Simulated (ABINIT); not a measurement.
# In2S3 (R-3c): G0W0 with ABINIT, start to end

Aim: the G0W0 gap of In2S3 (R-3c) on PBEsol, step by step.

Method: PBEsol and many-body steps on it, plane waves, in ABINIT 10.8.3.

## Step 1: Starting point

The structure is trigonal, space group R-3c (No. 167). Conventional cell: a = 6.561 Å, b = 6.561 Å, c = 17.570 Å, α = 90.00°, β = 90.00°, γ = 120.00°. In has 6 S at 2.51 to 2.75 Å nearest. Nearest to S lie 4 In at 2.51 to 2.75 Å. Farther neighbours and most contacts between anions are not listed.

The cell and positions come from the Crystallography Open Database and are kept as given unless a step says otherwise.

## Step 2: Ground state

This step: ABINIT 10.8.3; DFT, PBEsol, plane waves, norm-conserving pseudopotentials.

The ground-state density comes first.

run.abi reads:

```
acell 3*1.0 Angstrom
rprim 
  3.280500000020 1.893997558088 5.856666666700
  -3.280500000020 1.893997558088 5.856666666700
  0.000000000000 -3.787995116177 5.856666666700
ntypat 2
znucl 49 16
natom 10
typat 1 1 1 1 2 2 2 2 2 2
xred 
  0.355000000000 0.355000000000 0.355000000000
  0.145000000000 0.145000000000 0.145000000000
  0.645000000000 0.645000000000 0.645000000000
  0.855000000000 0.855000000000 0.855000000000
  0.560000000000 0.940000000000 0.250000000000
  0.250000000000 0.560000000000 0.940000000000
  0.940000000000 0.250000000000 0.560000000000
  0.440000000000 0.060000000000 0.750000000000
  0.750000000000 0.440000000000 0.060000000000
  0.060000000000 0.750000000000 0.440000000000
pp_dirpath "pseudos"
pseudos "In.upf, S.upf"
ecut 31
ngkpt 4 4 4
nshiftk 1
shiftk 0 0 0
kptopt 1
chksymbreak 0
nband 53
occopt 1
tolvrs 1e-10
nstep 60
prtwf 0
optforces 0
optstress 0
indata_prefix "in"
outdata_prefix "out"
tmpdata_prefix "tmp"
```

Launch:

```
OMP_NUM_THREADS=1 mpirun -n 4 abinit run.abi > log
```

Numbers of over 12 decimals in the logs are rounded to 6 here.

The program printed:

```text
.Version 10.8.3 of ABINIT. v10.8.2 released Aug 2026.

 Symmetries : space group R-3 c (#167); Bravais hR (rhombohedral)
================================================================================
 Values of the parameters that define the memory need of the present run
     intxc =       0    ionmov =       0      iscf =       7    lmnmax =       6
     lnmax =       6     mgfft =      72  mpssoang =       3    mqgrid =    3001
     natom =      10  nloc_mem =       1    nspden =       1   nspinor =       1
    nsppol =       1      nsym =      12    n1xccc =    2501    ntypat =       2
    occopt =       1   xclevel =       2
-    mband =          53        mffmem =           1         mkmem =           4
       mpw =       12172          nfft =      373248          nkpt =          13
================================================================================
  Rough estimation (10% accuracy) of disk space for files :
================================================================================

--------------------------------------------------------------------------------
------------- Echo of variables that govern the present computation ------------
--------------------------------------------------------------------------------
 -outvars: echo values of preprocessed input variables --------
            acell      1.8897261259E+00  1.8897261259E+00  1.8897261259E+00 Bohr

      chksymbreak           0
             ecut      3.10000000E+01 Hartree
-          fftalg         312

              ixc     -116133
              kpt      0.00000000E+00  0.00000000E+00  0.00000000E+00
                       2.50000000E-01  0.00000000E+00  0.00000000E+00
                       5.00000000E-01  0.00000000E+00  0.00000000E+00
                       2.50000000E-01  2.50000000E-01  0.00000000E+00
                       5.00000000E-01  2.50000000E-01  0.00000000E+00
                      -2.50000000E-01  2.50000000E-01  0.00000000E+00
                       5.00000000E-01  5.00000000E-01  0.00000000E+00
                       2.50000000E-01  2.50000000E-01  2.50000000E-01
                       5.00000000E-01  2.50000000E-01  2.50000000E-01
                      -2.50000000E-01  2.50000000E-01  2.50000000E-01
                       5.00000000E-01  5.00000000E-01  2.50000000E-01
[...]
kptrlatt        4    0    0      0    4    0      0    0    4
          kptrlen      4.95939724E+01
P           mkmem           4
            natom          10
            nband          53
            ngfft          72      72      72
             nkpt          13
            nstep          60
             nsym          12
           ntypat           2
              occ      2.000000  2.000000  2.000000  2.000000  2.000000  2.000000
                       2.000000  2.000000  2.000000  2.000000  2.000000  2.000000
                       2.000000  2.000000  2.000000  2.000000  2.000000  2.000000
                       2.000000  2.000000  2.000000  2.000000  2.000000  2.000000
                       2.000000  2.000000  2.000000  2.000000  2.000000  2.000000
                       2.000000  2.000000  2.000000  2.000000  2.000000  2.000000
                       2.000000  2.000000  2.000000  2.000000  2.000000  2.000000
                       2.000000  2.000000  0.000000  0.000000  0.000000  0.000000
                       0.000000  0.000000  0.000000  0.000000  0.000000
        optforces           0
        optstress           0
            prtwf           0
            rprim      3.2805000000E+00  1.8939975581E+00  5.8566666667E+00
[...]
spgroup         167

           tolvrs      1.00000000E-10

             xred      3.5500000000E-01  3.5500000000E-01  3.5500000000E-01
[...]
znucl       49.00000   16.00000

================================================================================

 chkinp: Checking input parameters for consistency.

================================================================================
== DATASET  1 ==================================================================
-   mpi_nproc: 4, omp_nthreads: 1 (-1 if OMP is not activated)

--- !DatasetInfo
iteration_state: {dtset: 1, }
dimensions: {natom: 10, nkpt: 13, mband: 53, nsppol: 1, nspinor: 1, nspden: 1, mpw: 12172, }
cutoff_energies: {ecut:  31.0, pawecutdg:  -1.0, }
electrons: {nelect:   8.80000000E+01, charge:   0.00000000E+00, occopt:   1.00000000E+00, tsmear:   1.00000000E-02, }

 Real(R)+Recip(G) space primitive vectors, cartesian coordinates (Bohr,Bohr^-1):
 R(1)=  6.1992466  3.5791367 11.0674960  G(1)=  0.0806550  0.0465662  0.0301182
 R(2)= -6.1992466  3.5791367 11.0674960  G(2)= -0.0806550  0.0465662  0.0301182
 R(3)=  0.0000000 -7.1582733 11.0674960  G(3)=  0.0000000 -0.0931323  0.0301182
 Unit cell volume ucvol=  1.4733903E+03 bohr^3
 Angles (23,13,12)=  5.61112126E+01  5.61112126E+01  5.61112126E+01 degrees

 getcut: wavevector=  0.0000  0.0000  0.0000  ngfft=  72  72  72
         ecut(hartree)=     31.000   => boxcut(ratio)=   2.17947

--- Pseudopotential description ------------------------------------------------
- In Generated using ONCVPSP code by D. R. Hamann
- 49.00000  13.00000  180301                  znucl, zion, pspdat
12 -116133 2 -1 1940                          pspcod,pspxc,lmax,lloc,mmax
     nproj     2     2     2
[...]
nproj     2     2     2
  pspatm : epsatm=    8.71840686
         --- l  ekb(1:nproj) -->
[...]
pspatm: atomic psp has been read  and splines computed

   1.34666244E+04                                ecore*ucvol(ha*bohr**3)
--------------------------------------------------------------------------------

_setup2: Arith. and geom. avg. npw (full set) are   12143.953   12143.931

================================================================================

--- !BeginCycle
iteration_state: {dtset: 1, }
solver: {iscf: 7, nstep: 60, nline: 4, wfoptalg: 0, }
tolerances: {tolvrs: 1.00E-10, }

     iter   Etot(hartree)      deltaE(h)  residm     vres2
 ETOT  1  -326.67367441060    -3.267E+02 5.483E-01 4.420E+03
 ETOT  2  -331.01337887806    -4.340E+00 4.668E-02 3.694E+03
 ETOT  3  -331.45039923801    -4.370E-01 5.833E-03 3.288E+02
 ETOT  4  -331.48892511094    -3.853E-02 2.358E-03 2.463E+01
 ETOT  5  -331.49140462029    -2.480E-03 1.498E-03 2.847E+00
 ETOT  6  -331.49177113250    -3.665E-04 2.061E-03 3.683E-02
 ETOT  7  -331.49177403457    -2.902E-06 1.618E-03 1.843E-02
 ETOT  8  -331.49177640387    -2.369E-06 1.219E-03 1.154E-04
 ETOT  9  -331.49177639546     8.415E-09 7.635E-04 1.456E-04
 ETOT 10  -331.49177641391    -1.845E-08 4.733E-04 6.541E-07
 ETOT 11  -331.49177641398    -7.071E-11 3.114E-04 7.249E-09
 ETOT 12  -331.49177641399    -8.072E-12 3.956E-04 1.684E-09
 ETOT 13  -331.49177641400    -9.436E-12 2.666E-04 6.167E-11

 At SCF step   13       vres2   =  6.17E-11 < tolvrs=  1.00E-10 =>converged.

--- !ResultsGS
iteration_state: {dtset: 1, }
comment   : Summary of ground state results
lattice_vectors:
- [  6.1992466,   3.5791367,  11.0674960, ]
- [ -6.1992466,   3.5791367,  11.0674960, ]
- [  0.0000000,  -7.1582733,  11.0674960, ]
lattice_lengths: [  13.18068,   13.18068,   13.18068, ]
lattice_angles: [ 56.111,  56.111,  56.111, ] # degrees, (23, 13, 12)
lattice_volume:   1.4733903E+03
convergence: {deltae: -9.436E-12, res2:  6.167E-11, residm:  2.666E-04, diffor:  0.000E+00, }
etotal    :  -3.31491776E+02
entropy   :   0.00000000E+00
fermie    :   1.58505014E-01
cartesian_stress_tensor: null
pressure_GPa: null
xred      :
- [  3.5500E-01,   3.5500E-01,   3.5500E-01, In]
- [  1.4500E-01,   1.4500E-01,   1.4500E-01, In]
- [  6.4500E-01,   6.4500E-01,   6.4500E-01, In]
- [  8.5500E-01,   8.5500E-01,   8.5500E-01, In]
- [  5.6000E-01,   9.4000E-01,   2.5000E-01,  S]
- [  2.5000E-01,   5.6000E-01,   9.4000E-01,  S]
- [  9.4000E-01,   2.5000E-01,   5.6000E-01,  S]
- [  4.4000E-01,   6.0000E-02,   7.5000E-01,  S]
- [  7.5000E-01,   4.4000E-01,   6.0000E-02,  S]
- [  6.0000E-02,   7.5000E-01,   4.4000E-01,  S]
cartesian_forces: null
force_length_stats: {min: null, max: null, mean: null, }

 Integrated electronic density in atomic spheres:
 ------------------------------------------------
 Atom  Sphere_radius  Integrated_density
[...]
================================================================================

 ----iterations are completed or convergence reached----

 Mean square residual over all n,k,spin=   10.135E-07; max=  26.660E-05
 reduced coordinates (array xred) for   10 atoms
[...]
0.250000000000      0.560000000000      0.940000000000
       0.940000000000      0.250000000000      0.560000000000
       0.440000000000      0.060000000000      0.750000000000
       0.750000000000      0.440000000000      0.060000000000
       0.060000000000      0.750000000000      0.440000000000
 rms dE/dt=  0.0000E+00; max dE/dt=  0.0000E+00; dE/dt below (all hartree)
    1       0.000000000000      0.000000000000      0.000000000000
    2       0.000000000000      0.000000000000      0.000000000000
    3       0.000000000000      0.000000000000      0.000000000000
    4       0.000000000000      0.000000000000      0.000000000000
    5       0.000000000000      0.000000000000      0.000000000000
    6       0.000000000000      0.000000000000      0.000000000000
    7       0.000000000000      0.000000000000      0.000000000000
    8       0.000000000000      0.000000000000      0.000000000000
    9       0.000000000000      0.000000000000      0.000000000000
   10       0.000000000000      0.000000000000      0.000000000000

 cartesian coordinates (angstrom) at end:
[...]
6     -1.016955    -2.026577    10.249167
    7      2.263545     0.132580    10.249167
    8      1.246590    -1.893998     7.320833
    9      1.016955     2.026577     7.320833
   10     -2.263545    -0.132580     7.320833
 length scales=  1.889726125908  1.889726125908  1.889726125908 bohr
              =  1.000000000000  1.000000000000  1.000000000000 angstroms
 prteigrs : about to open file out_EIG
 Fermi (or HOMO) energy (hartree) =   0.15851   Average Vxc (hartree)=  -0.37779
 Eigenvalues (hartree) for nkpt=  13  k points:
 kpt#   1, nband= 53, wtk=  0.01563, kpt=  0.0000  0.0000  0.0000 (reduced coord)
  -0.36293   -0.36293   -0.35459   -0.35459   -0.34820   -0.34820   -0.34686   -0.34686
  -0.34625   -0.34530   -0.34260   -0.34260   -0.34225   -0.34225   -0.34209   -0.34203
  -0.34203   -0.34090   -0.34090   -0.34010   -0.32552   -0.26325   -0.25189   -0.25189
  -0.22796   -0.22796   -0.08395   -0.06460   -0.01427   -0.00242   -0.00242    0.02736
   0.04655    0.04655    0.05158    0.11780    0.11780    0.14031    0.14031    0.14631
   0.14631    0.14698    0.15058    0.15058    0.17578    0.24099    0.27361    0.33738
   0.33738    0.35056    0.35308    0.35308    0.35986
 prteigrs : prtvol=0 or 1, do not print more k-points.

--- !EnergyTerms
iteration_state     : {dtset: 1, }
comment             : Components of total free energy in Hartree
kinetic             :  1.91403261291066E+02
hartree             :  7.46216168804994E+01
xc                  : -9.83884272756835E+01
Ewald energy        : -2.17572203552366E+02
psp_core            :  9.13988922370910E+00
local_psp           : -2.40248358731962E+02
non_local_psp       : -5.04475542492613E+01
total_energy        : -3.31491776413998E+02
total_energy_eV     : -9.02035076536768E+03
band_energy         : -1.45681870218623E+01

== END DATASET(S) ==============================================================
================================================================================

 -outvars: echo values of variables after computation  --------
           etotal     -3.3149177641E+02
            nband          53
             nkpt          13
          spgroup         167
 [... the other variables as echoed above ...]

 Calculation completed.
```

It took 3.5 min on 4 MPI ranks of Arm Neoverse V1, shared host; peak memory 0.83 GiB; 14 min of CPU time.

This step gave:

* total energy: -9020.3508 eV
* gap: 0.4699 eV
* k of the valence top: 0.25, 0, 0
* k of the conduction bottom: 0, 0, 0
* least direct gap: 0.6857 eV

The gap is indirect, with the least direct gap 0.22 eV higher.

(Continued in part 2 of 3.)

[Paths, hosts, dates, memory and timing lines, banners, echoed tables and standing remarks are left out of the program output.]

[Logs are printed without paths, hosts, clocks, repeated set-up lines and the standing remarks that a program may print on its own settings, such as how far it seeks lower states.]

[Runs of the session that timed out or met a known fault of the program may be left out.]

[Hosts, paths, dates, database ids (printed as entryN), source tags and the programs' standing remarks are cut or masked in the printed files.]

[G0W0 gaps are taken among the corrected bands and points alone; a level outside them can change the order at an edge.]

[Where the unnamed code stands beside ABINIT at settings called matched, ABINIT's density can come from a denser mesh and the files from another edition; pairs whose starting gaps differed by over 0.03 eV were left out, so agreement reads better than it is.]
